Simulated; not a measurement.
# V_C (+1) in a 64-atom cell of SiC (F-43m), part 2 of 2

How does the lattice of SiC (F-43m) respond to V_C at charge +1, and which states lie at the filling edge? The model is a cell of 64 host atoms with 1 C taken out.

Plane-wave PAW DFT, r2SCAN; relaxation and single points of a defect supercell at fixed charge in a uniform background.

So far: The structure; Relaxing the atoms, r2SCAN.

### Step 3. Single point

Level of this step: plane-wave PAW DFT, r2SCAN; single point of a charged defect supercell on the structure relaxed with r2SCAN; PAW set soft_1.

Defect states can disperse in a cell of this size, so the energy is taken again at a 2×2×2 shifted mesh, on the relaxed structure. This run also reports how far each state near the gap is spread, and the spin density at the nuclei.

The sampling is now a 2×2×2 shifted mesh.

Input file qp1_M1.point/input.yaml:

```yaml
crystal:
  checkpoint: "../qp1_M1.relax.run"
  host: checkpoint
total_charge: 1
basis:
  ecutwfc: 500
  xc_grid: 2
hamiltonian:
  xc: r2scan
  pseudopotentials: { kind: paw, paw: { folder: soft_1 } }
kpoints:
  mp_grid: { grid: [2, 2, 2], shift: [0.5, 0.5, 0.5] }
magnetization:
  spin_polarized: true
  initial_magnetization: 1
  spin_locking: { lock_magnetization: hard }
scf:
  occupations: { method: fermi_dirac, width: 0.01 }
  max_iter: 80
output:
  forces: true
  eigenvalues: true
  charged_corrections:
    epsilon: 7.06
    static_epsilon: 10.43
    defect_position: [0.375, 0.375, 0.375]
  eigenstates: { localisation: true }
  populations: true
  efg: {}
checkpoint:
  read: "../qp1_M1.relax.run"
  write: "../qp1_M1.point.run"
  compress: false
  write_wavefunctions: false
  write_every: 100000
```

Launch:

```console
dft run input.yaml --threads 4 --pin off --max-ram 7536MiB --backend cpu --events-out ev --progress --plain --runs-dir out
```

Numbers of over 12 decimals in the logs are rounded to 6 here.

The log of the run:

```text
[...]
Warning: at least one further symmetry operation maps every atom of the structure, as the run holds it, onto an atom to within 3.30e-5 (fractional), and is not used: no operation is sought that the atoms, as the run holds them, miss by more than 2.00e-5, [...]
[...]
crystal.checkpoint: the structure is that of <dir>, a `relax` run, at its step 8: its result, under r2scan at a charge of 1 e; 63 atoms read, 0 with a starting moment; crystal.structure_sha256 for this input is
[...]
Crystal: 63 atoms, lattice volume = 661.501 Å³
Basis set: ecut = 500 eV, 16831 PW (Γ), exchange–correlation on 128×128×128 points (8 copies of the dense FFT grid, shifted against one another)
Bands: 189, of which v1, the nominal top of the filled ones, is band 126 counted from 1 (125 counted from 0)
Symmetry: 1 space group operations
[...]
k-points: 4 of 8 (time reversal used)
[...]
Stability of the state it starts from, as read at its close in the collinear treatment: not read, because the mixer in use, unlike msr1, does not test its closes by its own steps (another_mixer); its run was given moments
Starting moments: Σ|m| = 1 μB on 63 of 63 sites; this step starts from the density that it was given
[...]
SCF iter  12: F=-28276.830093 eV  HF=-28276.830093 eV  |F-HF|=1.72e-9  |Δ(HF+E_count)|=   1.90e-8  Δρ=6.70e-7 (↑6.70e-7 ↓5.99e-7)  dr2=8.39e-9  dr2_τ=3.24e-11  dr2_m=2.32e-10  M=1.000 μB ∫|m|=1.106 μB  ethr=1.61e-11  ⟨swp⟩=4.0  Hψ=4254  notcnv=0
SCF 1 converged in 12 iterations: F = -28276.830093 eV  dr2 = 8.39e-9
[...]
this state was not tested for a lower state beside it, because the mixer in use, unlike msr1, does not test its closes by its own steps (another_mixer; see scf.mixing.algorithm and scf.lower_state_search)
SCF converged after 12 iterations
Magnetization: 1.0000 μB (126.0000 up, 125.0000 down)
Absolute magnetization: 1.1089 μB (∫|ρ↑−ρ↓|, with the PAW one-centre terms)
[...]
Per-site moments (μB) at R_I (Å): [(0.000186388, 0.777163), (0.000657359, 0.775791), (0.000654639, 0.775812), [... 60 left out ...]
Free energy (F): -28276.830093 eV
[...]
Internal energy: -28276.830093 eV  (E = F + TS)
E sigma→0 (E₀):  -28276.830093 eV
Entropy (-TS):   -0.000000 eV (-0.000 meV/atom)
Fermi energy:    11.141785 (↑ 11.141786, ↓ 10.155203) eV
[...]
--- Forces (eV/Å), atoms counted from 1 ---
  atom   1  Si    -0.02810467    -0.02862345     0.02901663
  atom   2  Si    -0.07215728    -0.02980896     0.03062844
  [... 8 atoms left out ...]
  atom  11  Si     0.07859007     0.21509624    -0.07941938
  [... 1 atom left out ...]
  atom  13  C     -0.05514336     0.11146555     0.05861354
  atom  14  C     -0.05792999     0.11276643     0.05328647
  [... 3 atoms left out ...]
  atom  18  Si     0.07815474     0.07955966    -0.21548608
  [... 1 atom left out ...]
  atom  20  C     -0.05471590    -0.05864593    -0.11225470
  [... 1 atom left out ...]
  atom  22  C     -0.05745350    -0.05616418    -0.11366125
  [... 10 atoms left out ...]
  atom  33  Si     0.21513751     0.07722035    -0.07922044
  [... 2 atoms left out ...]
  atom  36  C      0.11341250    -0.05755280     0.05481907
  atom  37  C      0.11197435    -0.05458504     0.05902714
  [... 18 atoms left out ...]
  atom  56  Si     0.00841096     0.01017950    -0.00792479
  [... 7 atoms left out ...]
  max |Σ_I F_I| component: 3.67e-3 eV/Å
--- PAW observables at the nuclei: V_zz in 10²¹ V/m², potentials from the cell's mean, atoms counted from 1 ---
  [... 20 lines on atoms farther from the defect left out ...]
  atom  11  Si V_zz =    +6.435261   η = 0.1051   by run symmetry: allowed
            electrostatic potential = -1360.878681 V   contact ρ = 12853.141883 e/Å³   contact ρ_s (e/Å³): all electrons +0.854127, valence +0.829378
  [... 2 lines on atoms farther from the defect left out ...]
  atom  13  C  V_zz =    +0.870825   η = 0.4076   by run symmetry: allowed
[...]
atom  14  C  V_zz =    +0.871448   η = 0.4077   by run symmetry: allowed
[...]
atom  18  Si V_zz =    +6.432347   η = 0.1055   by run symmetry: allowed
[...]
atom  20  C  V_zz =    +0.871644   η = 0.4073   by run symmetry: allowed
[...]
atom  22  C  V_zz =    +0.871534   η = 0.4069   by run symmetry: allowed
[...]
atom  33  Si V_zz =    +6.433311   η = 0.1046   by run symmetry: allowed
[...]
atom  36  C  V_zz =    +0.871102   η = 0.4065   by run symmetry: allowed
[...]
atom  37  C  V_zz =    +0.871383   η = 0.4076   by run symmetry: allowed
[...]
atom  56  Si V_zz =    +3.648799   η = 0.0010   by run symmetry: allowed
[...]
--- Charged-cell corrections in eV (Makov–Payne, q = +1.000 e, ε = 7.060 of the electrons, 10.430 with the ions) ---
[...]
E_corr1          = +0.332082  (monopole, q²α_M/2εL)
  F Makov-Payne    = n/a  (the rows are of the electrons' constant alone; dft place-levels tells what screens the charge)
[...]
--- Band table (eV; the first three rows and the last of 8) ---
[...]
[... further k-points left out ...]
--- Löwdin populations: 63 sites ---
  site symbol       q [e]    m [muB]
     0     Si      2.9351     0.0015
     1     Si      2.9273     0.0013
  [... 8 atoms left out ...]
    10     Si      3.1579     0.1061
  [... 1 atom left out ...]
    12      C      4.9347     0.0016
    13      C      4.9347     0.0016
  [... 3 atoms left out ...]
    17     Si      3.1580     0.1060
  [... 1 atom left out ...]
    19      C      4.9348     0.0016
  [... 1 atom left out ...]
    21      C      4.9347     0.0016
  [... 10 atoms left out ...]
    32     Si      3.1580     0.1060
  [... 2 atoms left out ...]
    35      C      4.9348     0.0016
    36      C      4.9347     0.0016
  [... 18 atoms left out ...]
    55     Si      3.2334     0.3793
  [... 7 atoms left out ...]
  spilling = 0.010153 (of n_electrons = 251.000000)
```

It took 2.4 min on 4 threads of Arm Neoverse V1, shared host; peak memory 3.5 GiB; 9.4 min of CPU time.

In the SCF lines HF is the Harris–Foulkes energy and dr2 the Hartree energy of the density residual, in eV; the loop may stop once dr2 is under the threshold and the program's other checks hold. Hψ counts applications of the Hamiltonian.

Under r2SCAN at a 2×2×2 shifted mesh the largest force component on this structure is 0.22 eV/Å, so it isn't at rest in these settings.

States next to the filling edge at the first k-point, on the run's own zero (eigenstates.tsv). The participation number counts the atoms that a state is spread over, of 63; bands count from 0.

```
spin  band  energy (eV)  occupation  participation  largest share on  share
down   119        8.485        1.00           31.7               C63   0.10
down   120        8.485        1.00           31.7               C63   0.10
down   121        8.547        1.00           28.4              Si11   0.08
down   122        8.630        1.00           43.3               C31   0.03
down   123        8.905        1.00           43.2               C15   0.04
down   124        8.905        1.00           43.2               C39   0.04
down   125       11.480        0.00           12.6              Si56   0.25
down   126       11.823        0.00           27.4              Si11   0.11
down   127       11.823        0.00           27.4              Si18   0.11
down   128       12.128        0.00           28.9              Si18   0.11
down   129       12.128        0.00           29.0              Si33   0.12
  up   120        8.473        1.00           31.2               C63   0.10
  up   121        8.474        1.00           31.2               C63   0.10
  up   122        8.626        1.00           43.3               C31   0.03
  up   123        8.893        1.00           43.1               C15   0.04
  up   124        8.893        1.00           43.1               C39   0.04
  up   125       10.716        1.00            8.2              Si56   0.31
  up   126       11.584        0.00           12.4              Si33   0.21
  up   127       11.585        0.00           12.5              Si18   0.22
  up   128       12.019        0.00           51.9              Si33   0.06
  up   129       12.019        0.00           51.9              Si18   0.05
  up   130       12.126        0.00           57.8              Si56   0.04
```

Under r2SCAN at the first k-point of a 2×2×2 shifted mesh, the highest filled state is spin up, spread over 8 of 63 atoms, and the lowest empty one, 0.76 eV above it, is spin down, spread over 13 of 63 atoms.

Valence electrons by atom (Löwdin), nearest atoms first, with the excess over far atoms of the same element, which can also hold differences between inequivalent host sites (the log counts sites from 0):

```
atom  distance from the centre (Å)  electrons  excess
Si18                          1.93      3.158   0.221
Si33                          1.93      3.158   0.221
Si11                          1.93      3.158   0.221
Si56                          2.00      3.233   0.296
 C22                          3.05      4.935  -0.027
 C37                          3.05      4.935  -0.027
 C20                          3.05      4.935  -0.027
 C36                          3.05      4.935  -0.027
```

The largest moments in the atoms' spheres: Si56 0.08, Si11 0.02, Si18 0.02, Si33 0.02, C45 0.01, C52 0.01 μB.

Isotropic hyperfine couplings from the contact spin densities (Fermi contact term with core polarisation, no dipolar part), the largest:

```
atom  isotope  distance from the centre (Å)  contact spin density (e/Å³)  A (MHz)
Si56     29Si                          2.00                         2.62   -344.6
Si11     29Si                          1.93                        0.854   -112.5
Si18     29Si                          1.93                        0.854   -112.5
Si33     29Si                          1.93                        0.854   -112.5
 C47      13C                          6.16                        0.186     31.0
 C55      13C                          6.16                        0.186     31.0
 C31      13C                          6.16                        0.186     31.0
Si59     29Si                          4.76                        0.221    -29.1
Si57     29Si                          4.76                        0.221    -29.1
Si58     29Si                          4.76                        0.221    -29.0
```

From the caveats of place-levels on the r2SCAN run of this state at a 2×2×2 shifted mesh, each cut to its opening words:

- charge +1 (1 μB): it parts from the run at its places by a charge that spreads by about 1.9 Å along one vector (1.5 Å or more is wide), by the spins about the atoms, where the [...]
- charge +1 (1 μB): the host's ions (past the first shell or, of a walk that freed a part, those that it held) aren't shown at rest: they stand up to 0.033 Å off their sites, 0.43 [...]
- charge +1 (1 μB): flagged: stability check not made

### Step 4. Outcome

```json
{
  "charge": "+1",
  "total moment": "1.00 μB, locked in the input",
  "energy gained in the first finished relaxation of this state as set up": "2.21 eV, from the randomly displaced start",
  "largest displacement from the ideal sites": "0.11 Å",
  "atoms nearest to the centre": "Si 1.93, Si 1.93, Si 1.93, Si 2.00, C 3.05, C 3.05, C 3.05, C 3.05, C 3.05, C 3.05, C 3.10, C 3.10, C 3.10, C 3.10 Å",
  "correction by place-levels, image charge and alignment (r2SCAN)": "0.04 eV",
  "highest filled state at the first k-point": "spin up, spread over 8 of 63 atoms",
  "lowest empty state at the first k-point": "0.76 eV above it, spin down, spread over 13 of 63 atoms"
}
```

**Reading.** At charge +1 the cell relaxes by 2.21 eV from its start (a figure that depends in part on that start) in its first finished relaxation; after the last one (r2SCAN) atoms stand up to 0.11 Å from the ideal sites; at the first k-point the highest filled state is spread over 8 of 63 atoms and the lowest empty one lies 0.76 eV above it. place-levels (r2SCAN) holds charge +1 at 1 μB, and puts (+2/+1) at 1.38 eV and (+1/0) at 1.51 eV above the valence top, with a gap of 1.69 eV. The energy fell by 2.214 eV from the randomly displaced start; against the sites as typed, Si56 ends farthest off, by 0.11 Å, once the mean shift is taken out. Against a neutral run at the same places, place-levels reads the difference in charge as wide (1.93 Å where it is widest against the cell, wide from 1.51 Å); the carrier so read can be that of either run. Keep in mind: the images are only 8.7 Å apart; r2SCAN makes the gap too small and tends to spread out bound carriers; force components of up to 0.22 eV/Å remain in a run at the final settings.

[Logs are printed without paths, hosts, clocks, repeated set-up lines and the standing remarks that a program may print on its own settings, such as how far it seeks lower states.]

[Hosts, paths, dates, database ids (printed as entryN), source tags and the programs' standing remarks are cut or masked in the printed files.]

[A defect's name tells the site on which it was built; relaxed atoms can leave that site.]

[For some hosts the program warned that the k-mesh of the response run may be too coarse for force constants and the static dielectric constant; such warnings are not shown here.]
